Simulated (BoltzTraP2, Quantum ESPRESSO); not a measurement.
# LiHF2: band edges, effective masses and transport, part 2 of 5

How do electrons and holes move in LiHF2? Find the band edges, their curvature and the transport coefficients against doping.

Quantum ESPRESSO 7.5; DFT PBEsol, scalar-relativistic, plane waves, PseudoDojo norm-conserving pseudopotentials.

So far, gap on the ground-state mesh (eV): step 2 (a first look on a coarse mesh) 8.41.

**3. Relaxation**

Gaps and masses hang on the geometry, which is therefore relaxed at this level first.

File relax.in:

```
&CONTROL
  calculation   = 'vc-relax'
  prefix        = 'x'
  outdir        = './tmp'
  pseudo_dir    = './pseudo'
  tprnfor       = .true.
  tstress       = .true.
  forc_conv_thr = 2.0d-05
  etot_conv_thr = 1.0d-07
  nstep         = 40
/
&SYSTEM
  ibrav       = 0
  nat         = 4
  ntyp        = 3
  ecutwfc     = 84.0
  occupations = 'fixed'
  nbnd        = 11
/
&ELECTRONS
  conv_thr         = 1.0d-11
  mixing_beta      = 0.7
  electron_maxstep = 100
/
&IONS
/
&CELL
  press_conv_thr = 0.1
/
ATOMIC_SPECIES
 Li      6.9400  Li.upf
 H       1.0080  H.upf
 F      18.9984  F.upf
CELL_PARAMETERS angstrom
     2.547496000   -1.534899000    0.000000000
     2.547496000    1.534899000    0.000000000
    -2.526944000    0.000000000    4.201520000
ATOMIC_POSITIONS crystal
 Li     0.000000000   0.000000000   0.000000000
 H      0.000000000   0.000000000   0.500000000
 F      0.209803000   0.209803000   0.750702000
 F      0.790197000   0.790197000   0.249298000
K_POINTS automatic
 8 8 6 0 0 0
```

The run is started by

```bash
$ OMP_NUM_THREADS=1 mpirun -n 4 pw.x -nk 4 -in relax.in > relax.out
```

The log of the run:

```text
[banner, memory and clock lines left out]
Program PWSCF v.7.5

     Message from routine setup:
     using ibrav=0 with symmetry is DISCOURAGED, use correct ibrav instead

     G-vector sticks info

     bravais-lattice index     =            0
     lattice parameter (alat)  =       5.6204  a.u.
     unit-cell volume          =     221.7310 (a.u.)^3
     number of atoms/cell      =            4
     number of atomic types    =            3
     number of electrons       =        18.00
     number of Kohn-Sham states=           11
     kinetic-energy cutoff     =      84.0000  Ry
     charge density cutoff     =     336.0000  Ry
     scf convergence threshold =      1.0E-11
     mixing beta               =       0.7000
     number of iterations used =            8  plain     mixing
     energy convergence thresh.=      1.0E-07
     force convergence thresh. =      2.0E-05
     press convergence thresh. =      1.0E-01
     Exchange-correlation= PBESOL
                           (   1   4  10   8   0   0   0)
     nstep                     =           40

     celldm(1)=   5.620355  celldm(2)=   0.000000  celldm(3)=   0.000000
     celldm(4)=   0.000000  celldm(5)=   0.000000  celldm(6)=   0.000000

     crystal axes: (cart. coord. in units of alat)
               a(1) = (   0.856542  -0.516077   0.000000 )
               a(2) = (   0.856542   0.516077   0.000000 )
               a(3) = (  -0.849632   0.000000   1.412673 )

     reciprocal axes: (cart. coord. in units 2 pi/alat)
               b(1) = (  0.583743 -0.968847  0.351084 )
               b(2) = (  0.583743  0.968847  0.351084 )
               b(3) = ( -0.000000  0.000000  0.707878 )

     PseudoPot. # 1 for Li read from file:
     ./pseudo/Li.upf
     Pseudo is Norm-conserving, Zval =  3.0
     Using radial grid of 1944 points,  4 beta functions with:
                l(1) =   0
                l(2) =   0
                l(3) =   1
                l(4) =   1

     PseudoPot. # 2 for H  read from file:
     ./pseudo/H.upf
     Pseudo is Norm-conserving, Zval =  1.0
     Using radial grid of 1180 points,  3 beta functions with:
                l(1) =   0
                l(2) =   0
                l(3) =   1

     PseudoPot. # 3 for F  read from file:
     ./pseudo/F.upf
     Pseudo is Norm-conserving + core correction, Zval =  7.0
     Using radial grid of  832 points,  5 beta functions with:
                l(1) =   0
                l(2) =   0
                l(3) =   1
                l(4) =   1
                l(5) =   2

     atomic species   valence    mass     pseudopotential
     Li                3.00     6.94000     Li( 1.00)
     H                 1.00     1.00800     H ( 1.00)
     F                 7.00    18.99840     F ( 1.00)

      4 Sym. Ops., with inversion, found

   Cartesian axes

     site n.     atom                  positions (alat units)
         1        Li     tau(   1) = (   0.0000000   0.0000000   0.0000000  )
         2        H      tau(   2) = (  -0.4248159   0.0000000   0.7063363  )
         3        F      tau(   3) = (  -0.2784101  -0.0000000   1.0604962  )
         4        F      tau(   4) = (   1.1418622  -0.0000000   0.3521765  )

     number of k points=   114

     Number of k-points >= 100: set verbosity='high' to print them.

     Dense  grid:    23023 G-vectors     FFT dimensions: (  36,  36,  60)

     Initial potential from superposition of free atoms

     starting charge      17.9952, renormalised to      18.0000
     Starting wfcs are   11 randomized atomic wfcs

     per-process dynamical memory:    35.3 Mb

     Self-consistent Calculation

     iteration #  1     ecut=    84.00 Ry     beta= 0.70
     Davidson diagonalization with overlap
     ethr =  1.00E-02,  avg # of iterations =  5.4

     total energy              =    -113.95760892 Ry
     estimated scf accuracy    <       0.22191849 Ry

     iteration #  2     ecut=    84.00 Ry     beta= 0.70
     Davidson diagonalization with overlap
     ethr =  1.23E-03,  avg # of iterations =  2.2

     total energy              =    -114.02363851 Ry
     estimated scf accuracy    <       0.10134619 Ry

     iteration #  3     ecut=    84.00 Ry     beta= 0.70
     Davidson diagonalization with overlap
     ethr =  5.63E-04,  avg # of iterations =  2.1

     total energy              =    -114.04289015 Ry
     estimated scf accuracy    <       0.00098432 Ry

     iteration #  4     ecut=    84.00 Ry     beta= 0.70
     Davidson diagonalization with overlap
     ethr =  5.47E-06,  avg # of iterations =  4.6

     total energy              =    -114.04305069 Ry
     estimated scf accuracy    <       0.00020506 Ry

     iteration #  5     ecut=    84.00 Ry     beta= 0.70
     Davidson diagonalization with overlap
     ethr =  1.14E-06,  avg # of iterations =  2.3

     total energy              =    -114.04306874 Ry
     estimated scf accuracy    <       0.00001115 Ry

     iteration #  6     ecut=    84.00 Ry     beta= 0.70
     Davidson diagonalization with overlap
     ethr =  6.20E-08,  avg # of iterations =  2.7

     total energy              =    -114.04307297 Ry
     estimated scf accuracy    <       0.00000415 Ry

     iteration #  7     ecut=    84.00 Ry     beta= 0.70
     Davidson diagonalization with overlap
     ethr =  2.31E-08,  avg # of iterations =  2.0

     total energy              =    -114.04307363 Ry
     estimated scf accuracy    <       0.00000003 Ry

     iteration #  8     ecut=    84.00 Ry     beta= 0.70
     Davidson diagonalization with overlap
     ethr =  1.57E-10,  avg # of iterations =  2.9

     total energy              =    -114.04307364 Ry
     estimated scf accuracy    <          1.1E-09 Ry

     iteration #  9     ecut=    84.00 Ry     beta= 0.70
     Davidson diagonalization with overlap
     ethr =  6.26E-12,  avg # of iterations =  1.9

     total energy              =    -114.04307364 Ry
     estimated scf accuracy    <          1.6E-10 Ry

     iteration # 10     ecut=    84.00 Ry     beta= 0.70
     Davidson diagonalization with overlap
     ethr =  8.88E-13,  avg # of iterations =  2.0

     End of self-consistent calculation

     Number of k-points >= 100: set verbosity='high' to print the bands.

     highest occupied, lowest unoccupied level (ev):    -1.0304    7.3741

!    total energy              =    -114.04307364 Ry
     estimated scf accuracy    <          3.7E-12 Ry

     The total energy is the sum of the following terms:
     one-electron contribution =     -53.79693076 Ry
     hartree contribution      =      34.61327682 Ry
     xc contribution           =     -25.78536772 Ry
     ewald contribution        =     -69.07405197 Ry

[...]
Gradient error          =      1.2E-05 Ry/Bohr
     Cell gradient error     =      8.1E-02 kbar

     bfgs converged in  23 scf cycles and  22 bfgs steps
     (criteria: energy <  1.0E-07 Ry, force <  2.0E-05 Ry/Bohr, cell <  1.0E-01 kbar)

     End of BFGS Geometry Optimization

     Final enthalpy           =    -114.0467378369 Ry

     File ./tmp/x.bfgs deleted, as requested
Begin final coordinates
     new unit-cell volume =    225.53247 a.u.^3 (    33.42046 Ang^3 )
     density =      2.28283 g/cm^3

CELL_PARAMETERS (angstrom)
   2.559840629  -1.494982430  -0.192182899
   2.559840629   1.494982430  -0.192182899
  -2.854760962   0.000000000   4.580824283

ATOMIC_POSITIONS (crystal)
Li              -0.0000000000        0.0000000000        0.0000000000
H               -0.0000000000       -0.0000000000        0.5000000000
F                0.1834268030        0.1834268030        0.7600291166
F                0.8165731970        0.8165731970        0.2399708834
End final coordinates

     Writing config-only to output data dir ./tmp/x.save/ :
     XML data file

     Final scf calculation at the relaxed structure.
     The G-vectors are recalculated for the final unit cell
     Results may differ from those at the preceding step.

     G-vector sticks info

     bravais-lattice index     =            0
     lattice parameter (alat)  =       5.6204  a.u.
     unit-cell volume          =     225.5325 (a.u.)^3
     number of atoms/cell      =            4
     number of atomic types    =            3
     number of electrons       =        18.00
     number of Kohn-Sham states=           11
     kinetic-energy cutoff     =      84.0000  Ry
     charge density cutoff     =     336.0000  Ry
     scf convergence threshold =      1.0E-13
     mixing beta               =       0.7000
     number of iterations used =            8  plain     mixing
     press convergence thresh. =      1.0E-01
     Exchange-correlation= PBESOL
                           (   1   4  10   8   0   0   0)

     celldm(1)=   5.620355  celldm(2)=   0.000000  celldm(3)=   0.000000
     celldm(4)=   0.000000  celldm(5)=   0.000000  celldm(6)=   0.000000

     crystal axes: (cart. coord. in units of alat)
               a(1) = (   0.860693  -0.502656  -0.064617 )
               a(2) = (   0.860693   0.502656  -0.064617 )
               a(3) = (  -0.959853   0.000000   1.540206 )

     reciprocal axes: (cart. coord. in units 2 pi/alat)
               b(1) = (  0.609442 -0.994715  0.379803 )
               b(2) = (  0.609442  0.994715  0.379803 )
               b(3) = (  0.051137  0.000000  0.681132 )

     PseudoPot. # 1 for Li read from file:
     ./pseudo/Li.upf
     Pseudo is Norm-conserving, Zval =  3.0
     Using radial grid of 1944 points,  4 beta functions with:
                l(1) =   0
                l(2) =   0
                l(3) =   1
                l(4) =   1

     PseudoPot. # 2 for H  read from file:
     ./pseudo/H.upf
     Pseudo is Norm-conserving, Zval =  1.0
     Using radial grid of 1180 points,  3 beta functions with:
                l(1) =   0
                l(2) =   0
                l(3) =   1

     PseudoPot. # 3 for F  read from file:
     ./pseudo/F.upf
     Pseudo is Norm-conserving + core correction, Zval =  7.0
     Using radial grid of  832 points,  5 beta functions with:
                l(1) =   0
                l(2) =   0
                l(3) =   1
                l(4) =   1
                l(5) =   2

     atomic species   valence    mass     pseudopotential
     Li                3.00     6.94000     Li( 1.00)
     H                 1.00     1.00800     H ( 1.00)
     F                 7.00    18.99840     F ( 1.00)

      4 Sym. Ops., with inversion, found

   Cartesian axes

     site n.     atom                  positions (alat units)
         1        Li     tau(   1) = (   0.0000000   0.0000000   0.0000000  )
         2        H      tau(   2) = (  -0.4799266   0.0000000   0.7701029  )
         3        F      tau(   3) = (  -0.4137683  -0.0000000   1.1468961  )
         4        F      tau(   4) = (   1.1753001  -0.0000000   0.2640748  )

     number of k points=   114

     Number of k-points >= 100: set verbosity='high' to print them.

     Dense  grid:    23503 G-vectors     FFT dimensions: (  36,  36,  60)

     Initial potential from superposition of free atoms

     starting charge      17.9952, renormalised to      18.0000
     Starting wfcs are   11 randomized atomic wfcs

     per-process dynamical memory:    35.7 Mb

     Self-consistent Calculation

[...]
total energy              =    -114.04707053 Ry
[...]
iteration #  5     ecut=    84.00 Ry     beta= 0.70
     Davidson diagonalization with overlap
     ethr =  7.81E-07,  avg # of iterations =  2.1

     total energy              =    -114.04708154 Ry
     estimated scf accuracy    <       0.00000888 Ry

     iteration #  6     ecut=    84.00 Ry     beta= 0.70
     Davidson diagonalization with overlap
     ethr =  4.94E-08,  avg # of iterations =  3.0

     total energy              =    -114.04708493 Ry
     estimated scf accuracy    <       0.00000443 Ry

     iteration #  7     ecut=    84.00 Ry     beta= 0.70
     Davidson diagonalization with overlap
     ethr =  2.46E-08,  avg # of iterations =  2.0

     total energy              =    -114.04708539 Ry
     estimated scf accuracy    <       0.00000016 Ry

     iteration #  8     ecut=    84.00 Ry     beta= 0.70
     Davidson diagonalization with overlap
     ethr =  8.76E-10,  avg # of iterations =  2.0

     total energy              =    -114.04708545 Ry
     estimated scf accuracy    <          6.3E-09 Ry

     iteration #  9     ecut=    84.00 Ry     beta= 0.70
     Davidson diagonalization with overlap
     ethr =  3.48E-11,  avg # of iterations =  1.0

     total energy              =    -114.04708545 Ry
     estimated scf accuracy    <          2.4E-09 Ry

     iteration # 10     ecut=    84.00 Ry     beta= 0.70
     Davidson diagonalization with overlap
     ethr =  1.32E-11,  avg # of iterations =  2.0

     total energy              =    -114.04708545 Ry
     estimated scf accuracy    <          5.5E-12 Ry

     iteration # 11     ecut=    84.00 Ry     beta= 0.70
     Davidson diagonalization with overlap
     ethr =  1.00E-13,  avg # of iterations =  2.7

     total energy              =    -114.04708545 Ry
     estimated scf accuracy    <          2.2E-12 Ry

     iteration # 12     ecut=    84.00 Ry     beta= 0.70
     Davidson diagonalization with overlap
     ethr =  1.00E-13,  avg # of iterations =  1.0

     End of self-consistent calculation

     Number of k-points >= 100: set verbosity='high' to print the bands.

     highest occupied, lowest unoccupied level (ev):    -1.0795    7.1418

!    total energy              =    -114.04708545 Ry
     estimated scf accuracy    <          1.7E-14 Ry

     The total energy is the sum of the following terms:
     one-electron contribution =     -55.75503910 Ry
     hartree contribution      =      35.50864888 Ry
     xc contribution           =     -25.79356672 Ry
     ewald contribution        =     -68.00712851 Ry

     convergence has been achieved in  12 iterations

     Forces acting on atoms (cartesian axes, Ry/au):

     atom    1 type  1   force =    -0.00000000    0.00000000   -0.00000000
     atom    2 type  2   force =    -0.00000000    0.00000000   -0.00000000
     atom    3 type  3   force =     0.00001622   -0.00000000    0.00001442
     atom    4 type  3   force =    -0.00001622    0.00000000   -0.00001442

     Total force =     0.000031     Total SCF correction =     0.000001

     Computing stress (Cartesian axis) and pressure

          total   stress  (Ry/bohr**3)                   (kbar)     P=        3.35
   0.00002535   0.00000000  -0.00002708            3.73        0.00       -3.98
  -0.00000000   0.00000581   0.00000000           -0.00        0.85        0.00
  -0.00002708   0.00000000   0.00003718           -3.98        0.00        5.47

     XML data file, charge density, pseudopotentials, collected wavefunctions
```

It took 4.2 min on 4 MPI ranks of Arm Neoverse V2, shared host; peak memory 0.08 GiB; 17 min of CPU time.

The steps of the relaxation (22 of 24):

```csv
step,energy less that of the first step (eV),largest force (eV/Å),volume (Å³)
1,0.0000,0.0919,32.86
2,-0.0045,0.0988,32.82
3,-0.0105,0.1020,32.78
4,-0.0181,0.1057,32.73
5,-0.0263,0.1170,32.66
6,-0.0324,0.1487,32.59
8,-0.0367,0.1293,32.79
9,-0.0403,0.1147,33.08
10,-0.0443,0.0902,33.49
11,-0.0466,0.0774,33.77
12,-0.0479,0.0538,33.80
13,-0.0490,0.0065,33.67
14,-0.0493,0.0207,33.53
15,-0.0495,0.0322,33.41
16,-0.0497,0.0289,33.36
17,-0.0498,0.0154,33.34
19,-0.0498,0.0018,33.41
20,-0.0499,0.0045,33.42
21,-0.0499,0.0010,33.43
22,-0.0499,0.0010,33.42
23,-0.0499,0.0004,33.42
24,-0.0546,0.0006,33.42
```

```csv
cell as run,before,after,change
a (Å),2.974,2.971,-0.1 %
b (Å),2.974,2.971,-0.1 %
c (Å),4.903,5.398,+10.1 %
α (°),116.20,120.71,+3.9 %
β (°),116.20,120.71,+3.9 %
γ (°),62.14,60.43,-2.7 %
volume (Å³/atom),8.21,8.36,+1.7 %
```

The atoms that moved most (Å, as changes of fractional coordinates times the final cell):

```csv
atom,dx,dy,dz,length
F3,-0.162,0.000,0.053,0.170
F4,0.162,0.000,-0.053,0.170
```

The relaxed structure:

```xyz
4
Lattice="2.5598 -1.4950 -0.1922 2.5598 1.4950 -0.1922 -2.8548 0.0000 4.5808" Properties=species:S:1:pos:R:3 pbc="T T T"
Li    0.0000    0.0000    0.0000
H    -1.4274    0.0000    2.2904
F    -1.2306    0.0000    3.4111
F     3.4955    0.0000    0.7854
```

Numbers from this step:

```
free energy                  : -1551.6896 eV
energy per atom              : -387.9224 eV
volume per atom              : 8.355 Å³
pressure                     : 0.3350 GPa
gap on the ground-state mesh : 8.221 eV
```

The relaxation ends with a largest force of 5.6e-4 eV/Å.

[end of part 2 of 5]

[Launcher and loader lines and one remark on files are left out of these logs.]

[Logs are printed without paths, hosts, clocks, repeated set-up lines and the standing remarks that a program may print on its own settings, such as how far it seeks lower states.]

[Hosts, paths, dates, database ids (printed as entryN), source tags and the programs' standing remarks are cut or masked in the printed files.]
